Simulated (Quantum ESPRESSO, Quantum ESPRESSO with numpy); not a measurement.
## What limits the mobility in RbBr

Aim: how strongly do carriers in RbBr couple to the lattice, and what mobility can be expected? The cell was relaxed beforehand at this level; its volume lies 11.2 % under that of the starting entry.

Method: DFT LDA, scalar-relativistic, plane waves, PseudoDojo stringent norm-conserving pseudopotentials, in Quantum ESPRESSO 7.5.

## Step 1: The structure

The structure is cubic, space group Pm-3m (No. 221). Conventional cell: a = 3.966 Å, b = 3.966 Å, c = 3.966 Å, α = 90.00°, β = 90.00°, γ = 90.00°. Nearest to Rb lie 8 Br at 3.44 Å. Nearest to Br lie 8 Rb at 3.44 Å. Farther neighbours and most contacts between anions are not listed.

## Step 2: Ground state

The self-consistent density of the unstrained cell, on which its band runs build.

Contents of scf.in:

```
 &control
    calculation='scf',
    prefix='x',
    outdir='./tmp',
    pseudo_dir='./pseudo',
    tprnfor=.true.,
    tstress=.true.,
 /
 &system
    ibrav=0,
    nat=2,
    ntyp=2,
    ecutwfc=76.0,
    occupations='fixed',
    nbnd=15,
 /
 &electrons
    conv_thr=1.0d-12,
    mixing_beta=0.7,
    electron_maxstep=100,
 /
ATOMIC_SPECIES
 Rb     85.4678  Rb.upf
 Br     79.9040  Br.upf
CELL_PARAMETERS angstrom
     3.966479231    0.000000000    0.000000000
     0.000000000    3.966479231    0.000000000
     0.000000000    0.000000000    3.966479231
ATOMIC_POSITIONS crystal
 Rb     0.000000000   0.000000000   0.000000000
 Br     0.500000000   0.500000000   0.500000000
K_POINTS automatic
 6 6 6 0 0 0
```

The run is started by

```sh
OMP_NUM_THREADS=1 mpirun -n 4 pw.x -nk 4 -in scf.in > scf.out
```

What it wrote:

```text
Program PWSCF v.7.5

     This program is part of the open-source Quantum ESPRESSO suite
     for quantum simulation of materials; please cite
         "P. Giannozzi et al., J. Phys.:Condens. Matter 21 395502 (2009);
         "P. Giannozzi et al., J. Phys.:Condens. Matter 29 465901 (2017);
         "P. Giannozzi et al., J. Chem. Phys. 152 154105 (2020);
     in publications or presentations arising from this work. More details at

     Message from routine setup:
[...]
Total force =     0.000000     Total SCF correction =     0.000000

     Computing stress (Cartesian axis) and pressure

          total   stress  (Ry/bohr**3)                   (kbar)     P=        0.02
   0.00000013   0.00000000   0.00000000            0.02        0.00        0.00
   0.00000000   0.00000013   0.00000000            0.00        0.02        0.00
   0.00000000   0.00000000   0.00000013            0.00        0.00        0.02

     Writing all to output data dir ./tmp/x.save/ :
     XML data file, charge density, pseudopotentials, collected wavefunctions

   JOB DONE.
[key lines of the parts left out:]
!    total energy              =    -334.37081639 Ry
convergence has been achieved in  11 iterations
```

The job ended after 8 s (4 MPI ranks of Arm Neoverse V1, shared host; peak memory 0.08 GiB).

Numbers from this step:

- free energy: -4549.3467 eV
- energy per atom: -2274.6734 eV
- volume per atom: 31.20 Å³
- pressure: 0.002 GPa
- gap on the ground-state mesh: 4.113 eV

At this level the gap is 4.11 eV on the k-mesh of the self-consistent run, which can miss the band edges.

## Step 3: Effective masses

Central differences along 13 directions give the curvature at each extremum. Two step lengths are used, which the caption names.

Contents of bands.in:

```
 &control
  verbosity = 'high'
    calculation='bands',
    prefix='x',
    outdir='./tmp',
    pseudo_dir='./pseudo',
 /
 &system
  nbnd = 21
    ibrav=0,
    nat=2,
    ntyp=2,
    ecutwfc=76.0,
    occupations='fixed',
 /
 &electrons
  diago_full_acc = .true.
  diago_thr_init = 1.0d-9
    conv_thr=1.0d-12,
    mixing_beta=0.7,
    electron_maxstep=100,
 /
ATOMIC_SPECIES
 Rb     85.4678  Rb.upf
 Br     79.9040  Br.upf
CELL_PARAMETERS angstrom
     3.966479231    0.000000000    0.000000000
     0.000000000    3.966479231    0.000000000
     0.000000000    0.000000000    3.966479231
ATOMIC_POSITIONS crystal
 Rb     0.000000000   0.000000000   0.000000000
 Br     0.500000000   0.500000000   0.500000000
K_POINTS crystal
 212
   0.000000000  0.000000000  0.000000000 1
   0.005050278  0.000000000  0.000000000 1
   0.000000000  0.005050278  0.000000000 1
   0.000000000  0.000000000  0.005050278 1
   0.003571086  0.003571086  0.000000000 1
   0.003571086 -0.003571086  0.000000000 1
   0.003571086  0.000000000  0.003571086 1
   0.003571086  0.000000000 -0.003571086 1
      [... 204 more points cut here ...]
```

The run is started by

```sh
OMP_NUM_THREADS=1 mpirun -n 4 pw.x -nk 4 -in bands.in > bands.out
```

What it wrote:

```text
[banner, memory and clock lines left out]
Program PWSCF v.7.5

     Atomic positions and unit cell read from directory:
     ./tmp/x.save/

     Message from routine setup:
     using ibrav=0 with symmetry is DISCOURAGED, use correct ibrav instead

     G-vector sticks info

     bravais-lattice index     =            0
     lattice parameter (alat)  =       7.4956  a.u.
     unit-cell volume          =     421.1261 (a.u.)^3
     number of atoms/cell      =            2
     number of atomic types    =            2
     number of electrons       =        26.00
[...]
14.8136  14.8136  14.8139  17.7085  17.7112

          k = 0.0000 0.0051 0.0000 (  4729 PWs)   bands (ev):

[...]
14.8136  14.8136  14.8139  17.7085  17.7112

          k = 0.0000 0.0000 0.0051 (  4729 PWs)   bands (ev):

[...]
14.8136  14.8136  14.8139  17.7085  17.7112

     [... levels at further points cut ...]
          k = 0.0109-0.0109-0.0109 (  4719 PWs)   bands (ev):

   -54.1064 -54.1064 -54.1064 -54.1047 -54.1047 -20.2246  -8.2389  -4.1781
    -4.1781  -4.1768   4.5075   4.5127   4.5127   8.7952   9.8275   9.8275
    14.8083  14.8083  14.8216  17.6977  17.6977

     XML data file, pseudopotentials, collected wavefunctions
```

Elapsed: 44 s, on 4 MPI ranks; peak memory 0.08 GiB; 3 min of CPU time.

Numbers from this step:

| Quantity | Value |
| --- | --- |
| gap | 4.113 eV |
| least direct gap at the extrema | 4.268 eV |

Principal masses from central differences at 0.008 and 0.03 1/Å; none where several bands meet, where no mass tensor could be fitted or where the gap at the point is too small for a parabola; 0.04 and 0.08 1/Å away from Γ, extrapolated to zero step, since the plane-wave count jumps with k. Band extrema:

```tsv
band	point	k1	k2	k3	valleys in the zone	degeneracy	E - E_VBM (eV)	direct gap there (eV)	m1 (m_e)	m2 (m_e)	m3 (m_e)	DOS mass of one valley (m_e)	conductivity mass (m_e)	non-parabolicity (1/eV)
conduction	Γ	0	0	0	1	1	4.113	4.268	0.283	0.283	0.283	0.283	0.283	-
conduction	M	0	0.5	0.5	3	1	5.027	5.027	0.411	0.5	0.5	0.468	0.466	-
valence	M	0	0.5	0.5	3	1	0	5.027	0.404	2.89	2.89	1.5	0.946	-
valence	Γ	0	0	0	1	3	-0.1551	4.268	-	-	-	-	-	-
```

The refined gap is 4.113 eV, within a few meV of the value on the ground-state mesh.

## Step 4: Deformation potentials

Levels of different cells share no zero. Differences between bands need none; single edges are taken against the potential at the nuclei and a deep semicore band.

This step: DFT LDA, scalar-relativistic, plane waves, PseudoDojo stringent norm-conserving pseudopotentials (Quantum ESPRESSO with numpy post-processing).

Numbers from this step:

| Item | Value |
| --- | --- |
| bulk modulus | 23 GPa |
| conduction volume potential | -4.963 eV, from the deepest semicore band |
| valence volume potential | -0.795 eV, from the deepest semicore band |
| C11 | 45.4 GPa |
| C12 | 11.7 GPa |
| C44 | 11.2 GPa |
| effective acoustic potentials | 4.96 eV, electrons, as the scattering model takes them: the volume part, with a shear part where a uniaxial potential or b and d were obtained; below cubic symmetry the r.m.s. over the strain directions that were run, each counted once |
| volume deformation potential of the gap | -4.168 eV, dE_gap/dlnV |
| pressure coefficient of the gap | 181.5 meV/GPa |

Central differences at +-0.01; hydro per unit volume strain; trig: xy = yz = xz; mean over a degenerate set; potential at the nuclei: smooth potential under a Gaussian of 0.2 Å, mean over atoms; neither reference gives absolute potentials. Deformation, by row:

```tsv
strain	band	point	kx (Å⁻¹)	ky (Å⁻¹)	kz (Å⁻¹)	dE/d(strain), from the electrostatic potential at the nuclei (eV)	the same from the deepest semicore band (eV)	lowest branch less the mean (eV)	highest branch less the mean (eV)
hydro	conduction	Γ	0	0	0	-3.823	-4.963	-	-
hydro	valence	M	0	-0.792	-0.792	0.345	-0.795	-	-
zz	conduction	Γ	0	0	0	-3.816	-4.997	-	-
zz	valence	M	0	-0.792	-0.792	2.042	0.861	-	-
zz	valence	M	-0.792	-0.792	0	-3.056	-4.237	-	-
trig	conduction	Γ	0	0	0	0.025	0.016	-	-
trig	valence	M	0	-0.792	-0.792	-0.009	-0.018	-	-
```

One per cent more volume, by uniform scaling, moves the gap of 4.11 eV by -42 meV.

## Step 5: Linear response at Γ

Polar scattering is set by the two dielectric constants and the longitudinal optical modes, which linear response at the zone centre gives.

This step: DFT LDA, scalar-relativistic, plane waves, PseudoDojo stringent norm-conserving pseudopotentials (Quantum ESPRESSO 7.5).

Contents of ph.in:

```
phonons
 &inputph
    prefix='x',
    outdir='./tmp',
    fildyn='g.dyn',
    tr2_ph=1.0d-16,
    epsil=.true.,
 /
0.000000000 0.000000000 0.000000000
```

scf.in is that of step 2.

The run is started by

```sh
OMP_NUM_THREADS=1 mpirun -n 4 ph.x -nk 4 -in ph.in > ph.out
```

What it wrote:

```text
[banner, memory and clock lines left out]
Program PHONON v.7.5

     ./tmp/x.save/

     IMPORTANT: XC functional enforced from input :
     Exchange-correlation= PW
                           (   1   4   0   0   0   0   0)
     Any further DFT definition will be discarded
     Please, verify this is what you really want

     G-vector sticks info

     Reading collected, re-writing distributed wavefunctions in ./tmp/

     Number and degeneracy of irreps per q-point
       N         xq(1)         xq(2)         xq(3)   N irreps
[...]
freq (    1) =      -0.083675 [THz] =      -2.791097 [cm-1]
     freq (    2) =      -0.083675 [THz] =      -2.791097 [cm-1]
     freq (    3) =      -0.083675 [THz] =      -2.791097 [cm-1]
     freq (    4) =       2.668649 [THz] =      89.016541 [cm-1]
     freq (    5) =       2.668649 [THz] =      89.016541 [cm-1]
     freq (    6) =       2.668649 [THz] =      89.016541 [cm-1]
 **************************************************************************

     Mode symmetry, O_h (m-3m)  point group:

     freq (   1-   3) =         -2.8  [cm-1]   --> T_1u G_15  G_4- I
     freq (   4-   6) =         89.0  [cm-1]   --> T_1u G_15  G_4- I
```

It took 2.4 min on 4 MPI ranks; peak memory 0.25 GiB; 9.4 min of CPU time.

Numbers from this step:

```yaml
gamma_frequencies: -2.79, -2.79, -2.79, 89.02, 89.02, 89.02 cm⁻¹ (negative: imaginary), no sum rule, no LO-TO term
gamma_symmetry: T_1u G_15 G_4- I, T_1u G_15 G_4- I, T_1u G_15 G_4- I, T_1u G_15 G_4- I, T_1u G_15 G_4- I, T_1u G_15 G_4- I
```

ε∞:

```
3.17 0.00 0.00
0.00 3.17 0.00
0.00 0.00 3.17
```

Born charge (rows field, columns displacement), before the sum rule (e), principal values of the symmetric part by kind of site:

```tsv
atom	atoms with these values	low	middle	high	mean
Rb1	1	1.23	1.23	1.23	1.23
Br2	1	-1.23	-1.23	-1.23	-1.23
```

In full for Br2:

```
-1.23  0.00  0.00
 0.00 -1.23  0.00
 0.00  0.00 -1.23
```

Normalised displacements of the dynamical-matrix file; no sum rule. The modes at Γ (shares of kinetic energy by element, %):

```tsv
mode	frequency (cm⁻¹)	symmetry	Rb %	Br %
1	-2.8	T_1u G_15 G_4- I	52	48
2	-2.8	T_1u G_15 G_4- I	52	48
3	-2.8	T_1u G_15 G_4- I	52	48
4	89.0	T_1u G_15 G_4- I	48	52
5	89.0	T_1u G_15 G_4- I	48	52
6	89.0	T_1u G_15 G_4- I	48	52
```

Displacements in mode 4 (89.0 cm⁻¹), the largest set to 1:
```
Rb1  0.00  0.93  0.00
Br2  0.00 -1.00  0.00
```

The ε∞ is isotropic, 3.17. Mean Born charge (rows field, columns displacement), before the sum rule: Rb1 1.23, Br2 -1.23 e.

## Step 6: Modes, infrared intensities and the static constant

The dynamical matrix is diagonalised with the sum rule, and the modes' dipoles give the ionic part of the static constant.

Contents of dynmat.in:

```
 &input
    fildyn='g.dyn',
    asr='simple',
    fileig='dynmat.eig',
    lperm=.true.,
 /
```

The run is started by

```sh
dynmat.x -in dynmat.in > dynmat.out
```

What it wrote:

```text
[banner, memory and clock lines left out]
Program DYNMAT v.7.5

     Reading Dynamical Matrix from file g.dyn
     ...Force constants read
     ...epsilon and Z* read
     A direction for q was not specified:TO-LO splitting will be absent

     Polarizability (A^3 units)
     multiply by 0.580011 for Clausius-Mossotti correction
        10.787688    0.000000    0.000000
         0.000000   10.787688    0.000000
         0.000000    0.000000   10.787688

     IR activities are in (D/A)^2/amu units

# mode   [cm-1]    [THz]      IR
    1     -0.00   -0.0000    0.0000
    2     -0.00   -0.0000    0.0000
    3      0.00    0.0000    0.0000
    4     89.06    2.6699    0.8464
    5     89.06    2.6699    0.8464
    6     89.06    2.6699    0.8464

Electronic dielectric permittivity tensor (relative, adimensional)
[...]
... with zone-center polar mode contributions
[...]
-0.000000    6.819705   -0.000000
         0.000000   -0.000000    6.819705
```

The job ended after 0.46 s (1 thread; peak memory 0.25 GiB).

Numbers from this step:

- frequencies: 0, 0, 0, 89.06, 89.06, 89.06 cm⁻¹

Unit eigenvectors of the mass-weighted matrix after the sum rule; no LO-TO term. Modes at Γ, with each element's share of the kinetic energy:

```tsv
mode	frequency (cm⁻¹)	symmetry	Rb %	Br %
1	0.0	T_1u G_15 G_4- I	52	48
2	0.0	T_1u G_15 G_4- I	52	48
3	0.0	T_1u G_15 G_4- I	52	48
4	89.1	T_1u G_15 G_4- I	48	52
5	89.1	T_1u G_15 G_4- I	48	52
6	89.1	T_1u G_15 G_4- I	48	52
```

Each mode apart, no LO-TO term. Infrared lines, with heights relative to the strongest:

```tsv
position (cm⁻¹)	lines merged	label	IR intensity, relative
89	3	T_1u G_15 G_4- I	100
```

ε₀ (ions relaxed, fixed cell):

```
6.82 0.00 0.00
0.00 6.82 0.00
0.00 0.00 6.82
```

The highest mode in this list at Γ, 89.1 cm⁻¹, has its largest share on Br (52 % of the kinetic energy). The infrared spectrum is led by the line at 89 cm⁻¹ (T_1u G_15 G_4- I).

## Step 7: Zone-centre modes with the field of longitudinal waves

Contents of dynmat.in:

```
 &input
    fildyn='g.dyn',
    asr='simple',
    fileig='dynmat.eig',
    q(1)=1.0,
    q(2)=0.0,
    q(3)=0.0,
 /
```

The run is started by

```sh
dynmat.x -in dynmat.in > dynmat.out
```

What it wrote:

```text
[banner, memory and clock lines left out]
Program DYNMAT v.7.5

     Reading Dynamical Matrix from file g.dyn
     ...Force constants read
     ...epsilon and Z* read

     Polarizability (A^3 units)
     multiply by 0.580011 for Clausius-Mossotti correction
        10.787688    0.000000    0.000000
         0.000000   10.787688    0.000000
         0.000000    0.000000   10.787688

     IR activities are in (D/A)^2/amu units

# mode   [cm-1]    [THz]      IR
    1     -0.00   -0.0000    0.0000
    2      0.00    0.0000    0.0000
    3      0.00    0.0000    0.0000
    4     89.06    2.6699    0.8464
    5     89.06    2.6699    0.8464
    6    130.58    3.9146    0.8464
```

Wall time 0.46 s (1 thread); peak memory 0.25 GiB.

This step gave:

* frequencies: 0, 0, 0, 89.06, 89.06, 130.6 cm⁻¹

## Step 8: Models fed with these numbers

The masses and dielectric data now enter closed formulas: Feynman's polaron for polar coupling, and, with the potentials and the stiffness, relaxation times for acoustic, polar and impurity scattering.

This step: DFT LDA, scalar-relativistic, plane waves, PseudoDojo stringent norm-conserving pseudopotentials (Quantum ESPRESSO with numpy post-processing).

This step gave:

| Quantity | Value |
| --- | --- |
| electron hydrogenic level | 82.9 meV, effective-mass donor or acceptor, conductivity mass and static constant |
| electron bohr radius | 12.7 Å |

Parabolic valleys; elastic rates added, polar scattering with in-scattering (Rode's ladder). Electrons at 300 K, model:

```tsv
n = N_ionised (cm^-3)	mobility (cm²/Vs)	|S| (uV/K)	conductivity (S/cm)	power factor (uW/cm K²)
1.00e15	58.1	942	0.00931	0.00826
1.00e16	57.7	744	0.0925	0.0512
1.00e17	56.1	549	0.898	0.271
1.00e18	52.5	358	8.4	1.08
1.00e19	52.8	174	84.6	2.57
1.00e20	56.9	51	912	2.4
```

Isotropic Froehlich model, one effective LO mode; binding, v, w, mass and radius near 0 K, while the mobility takes v and w at 300 K. Polarons, by row:

```tsv
carrier	Froehlich alpha	alpha hw (meV)	Feynman binding energy (meV)	v	w	model mass v²/w² (band masses)	radius (Å)	Hellwarth mobility at 300 K (cm²/Vs)
electron	2.6	42.1	43.9	3.3	2.57	1.65	43.8	38.1
hole	5.98	96.8	109	4.69	1.82	6.64	10.9	2.51
```

300 K, model. Table of mobility, electron, mobility by carriers:

```tsv
carriers (cm^-3)	mobility, electron, mobility (cm²/Vs)
1.0e15	58.1
1.0e16	57.7
1.0e17	56.1
1.0e18	52.5
1.0e19	52.8
1.0e20	56.9
```

Models at n = N_ionised = 1e16 cm^-3; no intervalley or optical deformation scattering. Table of electron mobility by temperature; values in cm²/Vs:

```tsv
temperature (K)	Hellwarth polaron	acoustic	polar optical	impurity	total
100	90.8	12300	252	6240	215
150	59	6720	119	9730	111
200	47.8	4370	83.8	13500	80.3
300	38.1	2380	60	21900	57.7
400	33.3	1540	50.3	31000	48
500	30.3	1110	44.5	40900	42.1
700	26.3	667	37.5	62400	34.7
```

Models at n = N_ionised = 1e16 cm^-3; no intervalley or optical deformation scattering. Table of hole mobility, Hellwarth polaron by temperature:

```tsv
temperature (K)	hole mobility, Hellwarth polaron (cm²/Vs)
100	4.35
150	3
200	2.68
300	2.51
400	2.44
500	2.38
700	2.28
```

Formulas: α = (e²/4πε₀ħ)(1/ε∞ − 1/ε₀)√(m/2ħω) with the density-of-states mass of one valley; Feynman's variational v and w at temperature (Ōsaka), with Hellwarth's mobility on the conductivity mass; acoustic rate ∝ D² kT g(E)/C; Brooks–Herring impurities; elastic rates added at each energy, and the polar term solved with its in-scattering on Rode's ladder of energies E ± ħω; hydrogenic level 13.6 eV · m/ε₀² on the conductivity mass. The relaxation-time rows were computed again from the same inputs, since a first pass had left out the in-scattering and read low.

The models took:

| Item | Value |
| --- | --- |
| masses from | DFT LDA, scalar-relativistic, plane waves, PseudoDojo stringent norm-conserving pseudopotentials  |
| coupling from | DFT LDA, scalar-relativistic, plane waves, PseudoDojo stringent norm-conserving pseudopotentials  |
| ε∞ | 3.172  |
| ε static | 6.82  |
| LO energy | 16.19 meV, effective (Hellwarth-Biaggio B) |
| longitudinal modulus | 40.8 GPa |
| potential reference | deepest semicore band  |
| electron DOS mass | 0.283 m_e, one valley and band |
| electron conductivity mass | 0.283 m_e |
| electron valleys or bands | 1  |
| electron deformation potential | 4.96 eV (0.5 at least) |
| hole DOS mass | 1.5 m_e, one valley and band |
| hole conductivity mass | 0.946 m_e |
| hole valleys or bands | 3  |

## Step 9: Summary of results

| Item | Value |
| --- | --- |
| electron polaron | α = 2.6, binding 43.9 meV, Hellwarth mobility (polar modes) 38.1 cm²/Vs at 300 K |
| hole polaron | α = 5.98, binding 109 meV, Hellwarth mobility (polar modes) 2.51 cm²/Vs at 300 K |
| electron mobility, model, 300 K, 1e17 cm⁻³ | 56.1 cm²/Vs |
| electron hydrogenic level | 82.9 meV, effective-mass donor or acceptor, conductivity mass and static constant |
| electron bohr radius | 12.7 Å |

The relaxation-time mobilities include in-scattering, computed again from the inputs after a first pass without it. Both carriers couple with intermediate strength, and form large polarons of raised mass. No relaxation-time mobility is given for the hole: its polar coupling is too strong for a scattering picture. The continuum model cannot tell whether a carrier traps itself on a few atoms, as holes do in many halides and oxides. Two models stand side by side: the polaron model dresses the carrier and counts polar modes alone, while the relaxation-time model keeps the bare mass and adds acoustic and impurity scattering, so their mobilities need not agree. Hellwarth's formula also reads low where kT is well under the phonon energy, by about 3kT/2ħω. For electrons at 300 K and 1e16 cm⁻³ the polar optical scattering limits the model's mobility. These are closed-form models on parabolic, isotropic bands, good for trends. They leave out intervalley, optical deformation and piezoelectric scattering, so where polar coupling is weak the mobilities can be several times too high, for holes up to ten times. Semilocal functionals usually give gaps that are too small, and light masses that are too light along with them. Spin–orbit coupling is left out, which can shift and split bands of the heavier elements.

[Launcher and loader lines and one remark on files are left out of these logs.]

[Logs are printed without paths, hosts, clocks, repeated set-up lines and the standing remarks that a program may print on its own settings, such as how far it seeks lower states.]

[Hosts, paths, dates, database ids (printed as entryN), source tags and the programs' standing remarks are cut or masked in the printed files.]
